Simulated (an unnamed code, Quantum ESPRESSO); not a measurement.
# Monolayer T-MoS2: surface electronic structure, part 3 of 5

Aim: the bands that angle-resolved photoemission would see on monolayer T-MoS2, and the vacuum level.

The unnamed code and Quantum ESPRESSO 7.5; DFT, PBEsol, plane-wave PAW, default files, scalar-relativistic (the session's first sound run).

So far, work function, upper face (eV): step 3 (relaxation) 5.12; step 4 (bands by layer) 5.12.

## Step 5: The same cell in Quantum ESPRESSO

This step: DFT, PBEsol, plane waves, ultrasoft GBRV pseudopotentials, scalar-relativistic (Quantum ESPRESSO 7.5).

The main run's cell is run in Quantum ESPRESSO, with other potentials, to see which digits hang on the program.

File scf.in:

```
&control
  calculation = 'scf'
  prefix = 'pes'
  outdir = './tmp'
  pseudo_dir = './pp'
  tprnfor = .true.
/
&system
  ibrav = 0
  nat = 3
  ntyp = 2
  ecutwfc = 40.0
  ecutrho = 200.0
  occupations = 'smearing'
  nbnd = 21
  smearing = 'fd'
  degauss = 0.00147
/
&electrons
  conv_thr = 1.8e-08
  mixing_beta = 0.3
  electron_maxstep = 120
  mixing_mode = 'local-TF'
/
ATOMIC_SPECIES
S 32.0600 s_pbesol_v1.4.uspp.F.UPF
Mo 95.9500 mo_pbesol_v1.uspp.F.UPF
CELL_PARAMETERS angstrom
 3.171000000 0.000000000 0.000000000
 -1.585500000 2.746166555 0.000000000
 0.000000000 0.000000000 18.057498333
ATOMIC_POSITIONS crystal
S 0.333333333 0.666666667 0.586920837
Mo 0.666666667 0.333333333 0.500000000
S -0.000000000 0.000000000 0.413079163
K_POINTS automatic
12 12 1 0 0 0
```

Command:

```sh
$ OMP_NUM_THREADS=1 mpirun -n 4 pw.x -nk 4 -in scf.in > scf.out
```

What it wrote:

```text
Program PWSCF v.7.5 starts

     This program is part of the open-source Quantum ESPRESSO suite
     for quantum simulation of materials; please cite
         "P. Giannozzi et al., J. Phys.:Condens. Matter 21 395502 (2009);
         "P. Giannozzi et al., J. Phys.:Condens. Matter 29 465901 (2017);
         "P. Giannozzi et al., J. Chem. Phys. 152 154105 (2020);
          URL
     in publications or presentations arising from this work. More details at

     Parallel version (MPI & OpenMP), running on       4 processor cores
     Number of MPI processes:                 4
     Threads/MPI process:                     1

     MPI processes distributed on     1 nodes
     58963 MiB available memory on the printing compute node when the environment starts

     Current dimensions of program PWSCF are:
     Max number of different atomic species (ntypx) = 10
     Max number of k-points (npk) =  40000
     Max angular momentum in pseudopotentials (lmaxx) =  4
     Message from routine setup:
     using ibrav=0 with symmetry is DISCOURAGED, use correct ibrav instead

     K-points division:     npool     =       4
     Subspace diagonalization in iterative solution of the eigenvalue problem:
     a serial algorithm will be used

     G-vector sticks info
     --------------------
     sticks:   dense  smooth     PW     G-vecs:    dense   smooth      PW
     Sum         499     397    121                50859    36101    6221

     Using Slab Decomposition

     bravais-lattice index     =            0
     lattice parameter (alat)  =       5.9923  a.u.
     unit-cell volume          =    1061.1513 (a.u.)^3
     number of atoms/cell      =            3
     number of atomic types    =            2
     number of electrons       =        26.00
     number of Kohn-Sham states=           21
     kinetic-energy cutoff     =      40.0000  Ry
     charge density cutoff     =     200.0000  Ry
     scf convergence threshold =      1.8E-08
     mixing beta               =       0.3000
     number of iterations used =            8  local-TF  mixing
     Exchange-correlation= SLA  PW   PSX  PSC
                           (   1   4  10   8   0   0   0)

     celldm(1)=   5.992322  celldm(2)=   0.000000  celldm(3)=   0.000000
     celldm(4)=   0.000000  celldm(5)=   0.000000  celldm(6)=   0.000000

     crystal axes: (cart. coord. in units of alat)
               a(1) = (   1.000000   0.000000   0.000000 )
               a(2) = (  -0.500000   0.866025   0.000000 )
               a(3) = (   0.000000   0.000000   5.694575 )

     reciprocal axes: (cart. coord. in units 2 pi/alat)
               b(1) = (  1.000000  0.577350 -0.000000 )
               b(2) = (  0.000000  1.154701  0.000000 )
               b(3) = (  0.000000 -0.000000  0.175606 )

     PseudoPot. # 1 for S  read from file:
     ./pp/s_pbesol_v1.4.uspp.F.UPF
     Pseudo is Ultrasoft + core correction, Zval =  6.0
     Generated by new atomic code, or converted to UPF format
     Using radial grid of  907 points,  6 beta functions with:
                l(1) =   0
                l(2) =   0
                l(3) =   1
                l(4) =   1
                l(5) =   2
                l(6) =   2
     Q(r) pseudized with  8 coefficients,  rinner =    1.300   1.300   1.300
                                                       1.300   1.300

     PseudoPot. # 2 for Mo read from file:
     ./pp/mo_pbesol_v1.uspp.F.UPF
     Pseudo is Ultrasoft + core correction, Zval = 14.0
     Generated by new atomic code, or converted to UPF format
     Using radial grid of  889 points,  6 beta functions with:
                l(1) =   0
                l(2) =   0
                l(3) =   1
                l(4) =   1
                l(5) =   2
                l(6) =   2
     Q(r) pseudized with  6 coefficients,  rinner =    1.000   1.000   1.000
                                                       1.000   1.000

     atomic species   valence    mass     pseudopotential
     S                 6.00    32.06000     S ( 1.00)
     Mo               14.00    95.95000     Mo( 1.00)

     12 Sym. Ops., with inversion, found ( 6 have fractional translation)

   Cartesian axes

     site n.     atom                  positions (alat units)
         1        S      tau(   1) = (  -0.0000000   0.5773503   3.3422649  )
         2        Mo     tau(   2) = (   0.5000000   0.2886751   2.8472877  )
         3        S      tau(   3) = (   0.0000000   0.0000000   2.3523104  )

     number of k points=    19  Fermi-Dirac smearing, width (Ry)=  0.0015
                       cart. coord. in units 2pi/alat
        k(    1) = (   0.0000000   0.0000000   0.0000000), wk =   0.0138889
        k(    2) = (   0.0000000   0.0962250   0.0000000), wk =   0.0833333
        k(    3) = (   0.0000000   0.1924501   0.0000000), wk =   0.0833333
        k(    4) = (   0.0000000   0.2886751   0.0000000), wk =   0.0833333
        k(    5) = (   0.0000000   0.3849002   0.0000000), wk =   0.0833333
        k(    6) = (   0.0000000   0.4811252   0.0000000), wk =   0.0833333
        k(    7) = (   0.0000000  -0.5773503   0.0000000), wk =   0.0416667
        k(    8) = (   0.0833333   0.1443376   0.0000000), wk =   0.0833333
        k(    9) = (   0.0833333   0.2405626   0.0000000), wk =   0.1666667
        k(   10) = (   0.0833333   0.3367877   0.0000000), wk =   0.1666667
        k(   11) = (   0.0833333   0.4330127   0.0000000), wk =   0.1666667
        k(   12) = (   0.0833333   0.5292377   0.0000000), wk =   0.1666667
        k(   13) = (   0.1666667   0.2886751   0.0000000), wk =   0.0833333
        k(   14) = (   0.1666667   0.3849002   0.0000000), wk =   0.1666667
        k(   15) = (   0.1666667   0.4811252   0.0000000), wk =   0.1666667
        k(   16) = (   0.1666667   0.5773503   0.0000000), wk =   0.0833333
        k(   17) = (   0.2500000   0.4330127   0.0000000), wk =   0.0833333
        k(   18) = (   0.2500000   0.5292377   0.0000000), wk =   0.1666667
        k(   19) = (   0.3333333   0.5773503   0.0000000), wk =   0.0277778

     Dense  grid:    50859 G-vectors     FFT dimensions: (  27,  27, 160)

     Smooth grid:    36101 G-vectors     FFT dimensions: (  27,  27, 144)

     Initial potential from superposition of free atoms

     starting charge      25.9990, renormalised to      26.0000

     negative rho (up, down):  2.446E-03 0.000E+00
     Starting wfcs are   21 randomized atomic wfcs

[...]
Davidson diagonalization with overlap
     ethr =  2.51E-06,  avg # of iterations =  7.7

     negative rho (up, down):  2.397E-03 0.000E+00

     total energy              =    -187.50930239 Ry
     estimated scf accuracy    <       0.00021124 Ry

     iteration #  9     ecut=    40.00 Ry     beta= 0.30
     Davidson diagonalization with overlap
     ethr =  8.12E-07,  avg # of iterations =  2.5

     negative rho (up, down):  3.066E-03 0.000E+00

     total energy              =    -187.50939308 Ry
     estimated scf accuracy    <       0.00010836 Ry

     iteration # 10     ecut=    40.00 Ry     beta= 0.30
     Davidson diagonalization with overlap
     ethr =  4.17E-07,  avg # of iterations =  5.5

     negative rho (up, down):  2.744E-03 0.000E+00

     total energy              =    -187.50941035 Ry
     estimated scf accuracy    <       0.00001159 Ry

     iteration # 11     ecut=    40.00 Ry     beta= 0.30
     Davidson diagonalization with overlap
     ethr =  4.46E-08,  avg # of iterations =  2.0

     negative rho (up, down):  2.630E-03 0.000E+00

     total energy              =    -187.50941031 Ry
     estimated scf accuracy    <       0.00000837 Ry

     iteration # 12     ecut=    40.00 Ry     beta= 0.30
     Davidson diagonalization with overlap
     ethr =  3.22E-08,  avg # of iterations =  1.6

     negative rho (up, down):  2.623E-03 0.000E+00

     total energy              =    -187.50941143 Ry
     estimated scf accuracy    <       0.00000036 Ry

     iteration # 13     ecut=    40.00 Ry     beta= 0.30
     Davidson diagonalization with overlap
     ethr =  1.39E-09,  avg # of iterations =  3.8

     negative rho (up, down):  2.618E-03 0.000E+00

     total energy              =    -187.50941156 Ry
     estimated scf accuracy    <       0.00000006 Ry

     iteration # 14     ecut=    40.00 Ry     beta= 0.30
     Davidson diagonalization with overlap
     ethr =  2.34E-10,  avg # of iterations =  2.4

     negative rho (up, down):  2.615E-03 0.000E+00

     End of self-consistent calculation

          k = 0.0000 0.0000 0.0000 (  4449 PWs)   bands (ev):

   -61.2985 -35.3782 -35.2952 -35.2952 -14.5116 -13.3064  -6.0639  -3.5356
    -3.5356  -2.5766  -0.5362  -0.5362  -0.5041   0.2151   0.2151   3.7128
     3.7128   4.6077   4.9409   5.6484   6.4187

          k = 0.0000 0.0962 0.0000 (  4469 PWs)   bands (ev):

   -61.2958 -35.3729 -35.3219 -35.3013 -14.4000 -13.2721  -5.9216  -3.9664
    -3.4720  -2.2375  -1.1949  -0.9295  -0.5390   0.4548   0.5928   3.3339
     3.6497   4.7534   5.0977   5.8182   6.7903

          k = 0.0000 0.1925 0.0000 (  4517 PWs)   bands (ev):

   -61.2886 -35.3946 -35.3583 -35.3179 -14.0818 -13.1743  -5.5325  -4.5645
    -3.3445  -2.5928  -1.7842  -1.4017  -0.6817   0.7290   1.0254   2.8336
     3.5762   5.1697   5.5453   6.2482   7.4443

          k = 0.0000 0.2887 0.0000 (  4520 PWs)   bands (ev):

   -61.2786 -35.4923 -35.3405 -35.3385 -13.6162 -13.0202  -5.2614  -4.6979
    -3.9476  -3.3269  -1.8906  -1.5698  -1.0597   1.0073   1.2371   2.9968
     3.6326   5.8378   6.2341   6.8697   7.7316

          k = 0.0000 0.3849 0.0000 (  4510 PWs)   bands (ev):

   -61.2686 -35.5885 -35.3629 -35.3186 -13.1733 -12.7547  -5.5416  -5.0509
    -4.1804  -3.4771  -2.3824  -1.4367  -1.4026   1.3398   1.4390   3.7021
     3.7628   6.6411   6.7219   6.8872   7.4890

          k = 0.0000 0.4811 0.0000 (  4530 PWs)   bands (ev):

   -61.2613 -35.6581 -35.3793 -35.3039 -12.9753 -12.3398  -6.2946  -5.1294
    -4.1446  -3.6390  -2.5768  -1.6015  -1.2606   1.4566   1.9664   3.8620
     4.4263   5.8115   6.5256   7.6446   8.0028

          k = 0.0000-0.5774 0.0000 (  4544 PWs)   bands (ev):

   -61.2586 -35.6834 -35.3853 -35.2986 -12.9252 -12.1330  -6.6483  -4.8851
    -4.5037  -3.7026  -2.4272  -1.7081  -1.1937   1.5233   2.2525   3.8959
     4.7543   5.3232   6.5592   7.3846   8.8422

          k = 0.0833 0.1443 0.0000 (  4514 PWs)   bands (ev):

   -61.2909 -35.3702 -35.3631 -35.3140 -14.1847 -13.2063  -5.6500  -4.4203
    -3.4011  -2.1037  -1.9297  -1.3875  -0.5204   0.7674   0.7724   3.0662
     3.4331   5.0330   5.4008   6.1126   7.2667

          k = 0.0833 0.2406 0.0000 (  4513 PWs)   bands (ev):

[...]
3.3841   5.5730   5.9755   6.6309   7.9208

          k = 0.0833 0.3368 0.0000 (  4524 PWs)   bands (ev):

[...]
3.8084   6.3561   6.7421   7.3327   7.4809

          k = 0.0833 0.4330 0.0000 (  4533 PWs)   bands (ev):

[...]
4.3265   6.5929   6.8966   7.4093   8.0213

          k = 0.0833 0.5292 0.0000 (  4547 PWs)   bands (ev):

[...]
4.6583   5.8800   6.7631   7.9800   8.5031

          k = 0.1667 0.2887 0.0000 (  4516 PWs)   bands (ev):

[...]
3.7817   6.2287   6.6470   7.2262   8.2014

          k = 0.1667 0.3849 0.0000 (  4528 PWs)   bands (ev):

[...]
4.3256   7.0688   7.3525   7.5860   7.9556

          k = 0.1667 0.4811 0.0000 (  4562 PWs)   bands (ev):

[...]
4.5789   6.9721   7.1839   8.1371   8.6922

          k = 0.1667 0.5774 0.0000 (  4574 PWs)   bands (ev):

   -61.2563 -35.6506 -35.4475 -35.2941 -12.7170 -12.1752  -6.2470  -5.0989
    -4.2500  -3.7739  -3.2511  -2.5661  -0.2498   1.4362   1.9345   3.0820
     4.5625   6.6039   7.1747   8.8710   9.0590

          k = 0.2500 0.4330 0.0000 (  4558 PWs)   bands (ev):

   -61.2587 -35.6101 -35.4614 -35.2987 -12.6320 -12.4979  -5.6244  -5.2210
    -3.9666  -3.8894  -3.6159  -2.6433   0.3918   0.5415   2.0889   2.6373
     4.5596   7.3820   7.7411   7.8979   8.5427

          k = 0.2500 0.5292 0.0000 (  4578 PWs)   bands (ev):

   -61.2550 -35.6134 -35.5016 -35.2915 -12.5273 -12.2718  -5.7754  -5.2504
    -4.3965  -3.8337  -3.5324  -2.9399   0.3571   1.0369   1.7385   3.0373
     4.3242   7.1706   7.7062   8.5561   9.6023

          k = 0.3333 0.5774 0.0000 (  4590 PWs)   bands (ev):

   -61.2537 -35.5656 -35.5656 -35.2889 -12.3421 -12.3421  -5.3173  -5.3173
    -5.0829  -3.4977  -3.4977  -3.3662   0.9216   0.9216   1.2263   3.6815
     3.6815   7.0436   8.6846   8.6846   9.0618

     the Fermi energy is     0.4246 ev

!    total energy              =    -187.50941158 Ry
     estimated scf accuracy    <       0.00000002 Ry
     smearing contrib. (-TS)   =      -0.00017326 Ry
     internal energy E=F+TS    =    -187.50923832 Ry

     The total energy is F=E-TS. E is the sum of the following terms:
     one-electron contribution =    -962.51877205 Ry
     hartree contribution      =     482.10587131 Ry
     xc contribution           =     -35.95385242 Ry
     ewald contribution        =     328.85751484 Ry

     convergence has been achieved in  14 iterations

     negative rho (up, down):  2.615E-03 0.000E+00

     Forces acting on atoms (cartesian axes, Ry/au):

     atom    1 type  1   force =    -0.00000000   -0.00000000    0.00116365
     atom    2 type  2   force =     0.00000000    0.00000000    0.00000000
     atom    3 type  1   force =    -0.00000000   -0.00000000   -0.00116365

     Total force =     0.001646     Total SCF correction =     0.000020

     XML data file, charge density, pseudopotentials, collected wavefunctions

     Called by init_run:

     Called by electrons:

     Called by c_bands:

     Called by *egterg:

     Called by h_psi:
                                        0.00s GPU  (     394 calls)

     General routines

     Parallel routines

=------------------------------------------------------------------------------=
   JOB DONE.
=------------------------------------------------------------------------------=
```

Hardware: 4 MPI ranks of Intel Xeon 6975P-C (Granite Rapids), shared host.

Numbers from this step:

- free energy: -2551.1955 eV
- Fermi energy: 0.4246 eV

## Step 6: Quantum ESPRESSO: planar potential

pp.x writes the bare plus Hartree potential and average.x takes its planar mean, whose flat part in the vacuum is the vacuum level.

File pp.in:

```
&inputpp
  prefix = 'pes'
  outdir = './tmp'
  filplot = 'v.dat'
  plot_num = 11
/
```

File average.in:

```
1
v.dat
1.0
400
3
3.779
```

Command:

```sh
$ OMP_NUM_THREADS=1 pp.x -in pp.in > pp.out
$ OMP_NUM_THREADS=1 average.x < average.in > average.out
```

What it wrote:

```text
[banner, memory and clock lines left out]
Program POST-PROC v.7.5 starts

          URL

     ./tmp/pes.save/

     IMPORTANT: XC functional enforced from input :
     Exchange-correlation= PBESOL
                           (   1   4  10   8   0   0   0)
     Any further DFT definition will be discarded
     Please, verify this is what you really want

     G-vector sticks info

     negative rho (up, down):  2.615E-03 0.000E+00

     Calling punch_plot, plot_num =  11
     Writing data to file  v.dat
     Message from routine chdens:
     namelist plot not found or invalid, exiting
```

Numbers from this step:

- work function, upper face: 5.119 eV
- work function, lower face: 5.119 eV

From the Fermi level. Planar mean, electrostatic potential against z:

```
z (Å)  planar mean, electrostatic potential (eV)
    0                                       5.12
    1                                       5.12
    2                                       5.12
    3                                       5.12
    4                                       5.12
    5                                       5.09
    6                                       4.61
    7                                      -6.07
    8                                      -7.45
    9                                      -28.2
   10                                      -6.80
   11                                      -7.61
   12                                       4.51
   13                                       5.09
   14                                       5.12
   15                                       5.12
   16                                       5.12
   17                                       5.12
   18                                       5.12
```

(Continued in part 4 of 5.)

[Logs are printed without paths, hosts, clocks, repeated set-up lines and the standing remarks that a program may print on its own settings, such as how far it seeks lower states.]

[Hosts, paths, dates, database ids (printed as entryN), source tags and the programs' standing remarks are cut or masked in the printed files.]

[Maps of the electrostatic potential energy from the unnamed code leave out the sawtooth potential of an applied field or a dipole correction, so their vacuum need not be flat; work functions include it.]
